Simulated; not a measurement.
## SiC (P6_3mc):V_Si (Si site 1), thermodynamic levels from a 96-atom cell

Wanted: the transition levels of a vacancy in SiC (P6_3mc), from a cell of 96 host atoms with 1 Si taken out.

Calculated with an electronic-structure code; place-levels on r2SCAN runs: charge-transition levels and formation energies with image-charge correction and potential alignment at the atomic sites.

Experimental background.

For SiC, 4H polytype (bulk crystal), “Local vibrational modes of Si vacancy spin qubits in SiC” (2020, arxiv:2002.00067) quotes earlier work: band gap (experimental band gap quoted from earlier work) 3.2 eV [Literature value quoted in passing in the theory part; rounded, temperature not stated].

## Step 1: Set-up

The cell holds 95 atoms: 47 Si and 48 C. Cell: a = 10.661 Å, b = 10.661 Å, c = 10.076 Å, α = 90.0°, β = 90.0°, γ = 120.0°. It derives from SiC (space group P6_3mc). Nearest the centre at fractional (0.500, 0.500, 0.500): C67 at 1.88 Å, C45 at 1.88 Å, C91 at 1.88 Å, C87 at 1.89 Å, Si27 at 3.08 Å, Si50 at 3.08 Å, Si73 at 3.08 Å, Si74 at 3.08 Å.

Screening for the image-charge correction: ε∞ = (7.09, 7.09, 7.40), ε0 = (10.40, 10.40, 11.11), computed on the host (DFPT, PBEsol, on the r2SCAN cell), and a cell off the functional's own equilibrium shifts the ionic part.

The cell's shortest repeat is 10.1 Å.

## Step 2: Charge states

A transition level is the Fermi level at which two charge states cost the same, so each charge needs its own total energy, at its own relaxed structure.

Random displacements of about 0.05 Å break the site symmetry at the start, so that the relaxation can reach a distorted minimum if there is one. Forces are taken at the zone centre alone. The cell holds 1 electron more than the neutral one, with a uniform background that keeps it neutral on the whole. The moment is locked at 3 μB to get this spin state; other moments, where tried, are runs of their own.

The sampling was tested on the host first: at the k-points planned (1x1x1 Gamma-centred) its energy lies 0.009 eV an atom from the dense-mesh value, under the bound of 0.02 eV set for this test; that bounds the host's error, not the defect's.

One of the inputs; charge, spin and start change from state to state.

File qm1_M3.relax_smeared/input.yaml:

```yaml
crystal:
  lattice:
    - [4.61640126, 2.66528051, 0.0]
    - [-4.61640126, 2.66528051, 0.0]
    - [0.0, 0.0, 10.07645233]
  atoms:
    - { symbol: Si, position: [0.0, 0.0, 0.49984802] }
    - { symbol: Si, position: [0.33333333, 0.66666667, 0.49984802] }
    - { symbol: Si, position: [0.66666667, 0.33333333, 0.49984802] }
    - { symbol: Si, position: [0.0, 0.66666667, 0.24991346] }
    - { symbol: Si, position: [0.33333333, 0.33333333, 0.24991346] }
    - { symbol: Si, position: [0.66666667, 0.0, 0.24991346] }
    - { symbol: Si, position: [0.0, 0.33333333, 0.749914] }
    - { symbol: Si, position: [0.33333333, 0.0, 0.749914] }
    - { symbol: Si, position: [0.66666667, 0.66666667, 0.749914] }
    - { symbol: Si, position: [0.0, 0.0, 0.99984839] }
    - { symbol: Si, position: [0.33333333, 0.66666667, 0.99984839] }
    - { symbol: Si, position: [0.66666667, 0.33333333, 0.99984839] }
    - { symbol: C, position: [0.0, 0.0, 0.18727964] }
    - { symbol: C, position: [0.33333333, 0.66666667, 0.18727964] }
    - { symbol: C, position: [0.66666667, 0.33333333, 0.18727964] }
    - { symbol: C, position: [0.0, 0.0, 0.68728286] }
    - { symbol: C, position: [0.33333333, 0.66666667, 0.68728286] }
    - { symbol: C, position: [0.66666667, 0.33333333, 0.68728286] }
    - { symbol: C, position: [0.0, 0.66666667, 0.43794789] }
    - { symbol: C, position: [0.33333333, 0.33333333, 0.43794789] }
    - { symbol: C, position: [0.66666667, 0.0, 0.43794789] }
    - { symbol: C, position: [0.0, 0.33333333, 0.93794574] }
    - { symbol: C, position: [0.33333333, 0.0, 0.93794574] }
    - { symbol: C, position: [0.66666667, 0.66666667, 0.93794574] }
  supercell: [2, 2, 1]
  defects: [{ vacancy: 72 }]
total_charge: -1
basis:
  ecutwfc: 500
  xc_grid: 2
hamiltonian:
  xc: r2scan
kpoints:
  mp_grid: { grid: [1, 1, 1] }
magnetization:
  spin_polarized: true
  initial_magnetization: 3
  spin_locking: { lock_magnetization: hard }
scf:
  occupations: { method: fermi_dirac, width: 0.01 }
  max_iter: 80
output:
  forces: true
  charged_corrections: { epsilon: [7.09, 7.09, 7.4], static_epsilon: [10.4, 10.4, 11.11] }
relax:
  f_tol: 0.01
  max_steps: 80
  random_displacement: { amplitude: 0.05, seed: 533 }
checkpoint:
  write: "../qm1_M3.relax_smeared.run"
  compress: false
  write_wavefunctions: true
  write_every: 100000
```

On the command line:

```
> dft run input.yaml --threads 4 --pin off --max-ram 9420MiB --backend cpu --events-out ev --progress --plain --runs-dir out
```

The run of this state that the levels use, under r2SCAN:

File qm1_M3.point/input.yaml:

```yaml
crystal:
  checkpoint: "../qm1_M3.relax_smeared.run"
  host: checkpoint
total_charge: -1
basis:
  ecutwfc: 500
  xc_grid: 2
hamiltonian:
  xc: r2scan
kpoints:
  mp_grid: { grid: [1, 1, 1] }
magnetization:
  spin_polarized: true
  initial_magnetization: 3
  spin_locking: { lock_magnetization: hard }
scf:
  occupations: { method: fermi_dirac, width: 0.01 }
  max_iter: 80
output:
  forces: true
  eigenvalues: true
  charged_corrections:
    epsilon: [7.09, 7.09, 7.4]
    static_epsilon: [10.4, 10.4, 11.11]
    defect_position: [0.5, 0.5, 0.499848]
  eigenstates: { localisation: true }
  populations: true
  efg: {}
  band_densities: [{ bands: [v1, v1] }, { bands: [c1, c1] }]
  write_density: true
  write_potential: true
  volumetric_format: npy
  elf: true
checkpoint:
  read: "../qm1_M3.relax_smeared.run"
  write: "../qm1_M3.point.run"
  compress: false
  write_wavefunctions: false
  write_every: 100000
```

Relaxations under r2SCAN at the zone centre alone; times on 4 threads of Arm Neoverse V1, shared host:

```
charge  moment (μB)  occupations    outcome  steps  largest displacement against the far atoms (Å)     time
    −1            3  fermi-dirac  converged      5                                            0.18  2.6 min
     0            2  fermi-dirac  converged      5                                            0.21  2.8 min
```

Single points under r2SCAN at the zone centre alone; times on 4 threads of Arm Neoverse V1, shared host:

```
charge  moment (μB)  occupations    outcome  time
    −1            3  fermi-dirac  converged  45 s
     0            2  fermi-dirac  converged  38 s
```

Distances (Å) from the ideal centre to the nearest atoms after relaxation with r2SCAN:

```
charge  moment (μB)      1.      2.      3.      4.       5.       6.
    −1            3  C 2.06  C 2.06  C 2.06  C 2.07  Si 3.07  Si 3.07
     0            2  C 2.06  C 2.09  C 2.09  C 2.10  Si 3.08  Si 3.08
```

## Step 3: Levels against the band edges, r2SCAN

A charged cell interacts with its images and the background, and its potential has another zero than the host's. place-levels removes the first by a point-charge model, screened by the static dielectric constant since the ions have relaxed around the charge, and the second by comparing potentials at atoms far from the defect.

The host is a run of the defect-free crystal in the same cutoffs, grids and k-points, so that basis and sampling errors cancel in part in the differences. Its band edges come from a run of the primitive cell that searches the zone for them. The host is run in a cell of 24 atoms on a matching mesh. Chemical potentials are energies per atom of Si (diamond), run with the same functional and cutoff.

File levels.point.yaml:

```yaml
host:
  run: host.point.run
  levels_from: { run: edges.point.run }
states: [qm1_M3.point.run, q0_M2.point.run]
geometry_from:
  qm1_M3.point.run: qm1_M3.relax_smeared.run
  q0_M2.point.run: q0_M2.relax_smeared.run
  host.point.run: host.relax.run
chemical_potentials:
  Si:
    energy: -639.066011
    dataset: "<sha256 of the dataset>"
epsilon: [7.09, 7.09, 7.4]
static_epsilon: [10.4, 10.4, 11.11]
vertical:
  - { from: qm1_M3.point.run, to: qm1_M3.point_neutral.run }
```

On the command line:

```
> dft place-levels levels.point.yaml -- --threads 4 --pin off --max-ram 9420MiB
```

Numbers of over 12 decimals in the logs are rounded to 6 here.

The program printed:

```text
[... repeated set-up lines and file paths are left out, and long positions are rounded to six places ...]
(0/-1) 0.797 eV above the valence edge, 1.797 eV under the conduction edge
formation energy of charge 0: +7.544 eV with the Fermi level at the valence edge
formation energy of charge -1: +8.341 eV with the Fermi level at the valence edge
vertical -1 to 0: no energy, since no alignment is typed
  the change from vertical[0].from (qm1_M3.point.run) to vertical[0].to (qm1_M3.point_neutral.run): by its potential at epsilon [7.09, 7.09, 7.4] it stands at 0.500 0.500 0.495, with an rms radius of about 2.5 Å (1.3 1.3 1.7 Å across the planes of the cell's [...]
  edges by r2scan of host.levels_from (edges.point.run), its mesh sampled to repeats of 30.23 Å (the valence edge -0.004 eV and the conduction edge -0.005 eV from those of the host's own run), gap 2.594 eV; the host is sampled to repeats of 10.08 Å
  the defect's cells are sampled to repeats of 10.08 Å, like sampling
  charge 0: +0.000 eV for its dipole among its images, +0.000 omitted
  charge -1: -42126.3001 eV with its correction of +0.420 eV, at epsilon [10.4, 10.4, 11.11], aligned at sites: -0.2254 eV, mean over 48 atomic sites at or beyond 5.04 Å from the host's site at [0.5000, 0.5000, 0.5001] by the defect at [0.5000, 0.5000, [...]
  of states[1] (q0_M2.point.run): its only k-point is the zone centre, where a defect's energies can be off by tenths of an eV or more: see "From the zone centre to a mesh" in the quickstart; stability_check_not_made
  of states[0] (qm1_M3.point.run): its only k-point is the zone centre, where a defect's energies can be off by tenths of an eV or more: see "From the zone centre to a mesh" in the quickstart; stability_check_not_made
  of vertical[0].from (qm1_M3.point.run): its only k-point is the zone centre, where a defect's energies can be off by tenths of an eV or more: see "From the zone centre to a mesh" in the quickstart; stability_check_not_made
  of vertical[0].to (qm1_M3.point_neutral.run): its only k-point is the zone centre, where a defect's energies can be off by tenths of an eV or more: see "From the zone centre to a mesh" in the quickstart; [...]
```

It took 0.29 s on 4 threads of Arm Neoverse V1, shared host.

Levels between the charges placed, in eV above the valence top:

```
        gap (eV)  (0/−1)
r2SCAN      2.59    0.80
```

Corrections by state:

```
charge  moment (μB)  image terms and alignment (eV)  band filling (eV)                                  ε used  over the lowest of its charge, as the program ranks them, band filling apart (eV)
     0          2.0                           0.000                  -                                       -                                                                              0.000
    −1          3.0                           0.420                  -  principal values (10.40, 10.40, 11.11)                                                                              0.000
```

The charged structures listed were also run neutral, and place-levels reads from each pair, by the potential or the spins, how wide the charge is by which they differ; that can be the carrier of either run.

```
charge  rms radius (Å)  spread where it is widest against the cell (Å)  wide from (Å)  reading
    −1             2.5                                            1.70           1.75   narrow
```

The neutral runs of these pairs need not share the spin of the lowest neutral state, and very wide values only mean spread over the cell.

From the program's caveats on the states, each cut to its opening words:

- charge 0 (2 μB), −1 (3 μB): its only k-point is the zone centre, where a defect's energies can be off by tenths of an eV or more
- charge 0 (2 μB), −1 (3 μB): flagged: stability check not made

The host's formation energy from the elements is -0.356 eV per atom; it sets how far the chemical potentials can move.

Limit set by the element alone; other compounds of these elements are not counted. Chemical potentials from the elements' reference states: C 0.00 eV, Si -0.71 eV. Formation energy by charge state (C-rich; gap 2.59 eV):

```
charge  at valence top (eV)  at conduction bottom (eV)  correction included (eV)
     0                 6.83                       6.83                      0.00
    −1                 7.63                       5.04                      0.42
```

Fermi level (eV), lowest formation energy (eV) and a bar from the least value:
```
     0.00       6.83 ##############################
     0.24       6.83 ##############################
     0.47       6.83 ##############################
     0.71       6.83 ##############################
     0.94       6.69 ############################
     1.18       6.45 ########################
     1.42       6.21 ####################
     1.65       5.98 ################
     1.89       5.74 ############
     2.12       5.51 ########
     2.36       5.27 ####
     2.59       5.04
```

Limit set by the element alone; other compounds of these elements are not counted. Chemical potentials from the elements' reference states: Si 0.00 eV, C -0.71 eV. Formation energy by charge state (Si-rich; gap 2.59 eV):

```
charge  at valence top (eV)  at conduction bottom (eV)  correction included (eV)
     0                 7.54                       7.54                      0.00
    −1                 8.34                       5.75                      0.42
```

(Fermi level (eV), lowest formation energy (eV)): (0.00, 7.54), (0.24, 7.54), (0.47, 7.54), (0.71, 7.54), (0.94, 7.40), (1.18, 7.16), (1.42, 6.93), (1.65, 6.69), (1.89, 6.45), (2.12, 6.22), (2.36, 5.98), (2.59, 5.75)

## Step 4: Summary of results

```yaml
gap_of_the_host: 2.59 eV (r2SCAN)
level_0_minus_1: 0.80 eV above the valence top
lowest_of_the_charges_placed_just_above_the_valence_top_0p02_ev: 0
lowest_of_the_charges_placed_just_below_the_conduction_bottom_0p02_ev: −1
lowest_formation_energy_at_mid_gap_of_the_charges_run_c_rich: 6.33 eV
lowest_formation_energy_at_mid_gap_of_the_charges_run_si_rich: 7.04 eV
```

**Reading.** Of the charges placed (−1 and 0), the lowest changes at 0.80 eV (0/−1) above the valence top, in a gap of 2.59 eV. Charges above 0 and below −1 were not placed, so these runs say nothing of levels that involve them. States placed: 0 at 2 μB; −1 at 3 μB. Other spin states or structures, where not listed, weren't placed. Keep in mind: sampling at the zone centre alone can move energies of charged and open-shell states by tenths of an eV or more in cells of this size; r2SCAN makes the gap too small and tends to spread out bound carriers.

Computed beside measured:

| quantity | measured | r2SCAN |
| --- | --- | --- |
| band gap (least gap of the host) (eV) | 3.2 | 2.59 (-0.61 eV) |

Measured values from arxiv:2002.00067 (2020).

**Verdict.** The band gap is off by -0.61 eV: a clear miss. Local and semilocal functionals usually give gaps below the measured ones. Zero-point and thermal motion shift the measured gap.

[Logs are printed without paths, hosts, clocks, repeated set-up lines and the standing remarks that a program may print on its own settings, such as how far it seeks lower states.]

[Hosts, paths, dates, database ids (printed as entryN), source tags and the programs' standing remarks are cut or masked in the printed files.]

[Where a table of states has a column of steps, it counts the stored structures, which are thinned; the runs took as many ionic steps or more.]

[A defect's name tells the site on which it was built; relaxed atoms can leave that site.]

[For some hosts the program warned that the k-mesh of the response run may be too coarse for force constants and the static dielectric constant; such warnings are not shown here.]
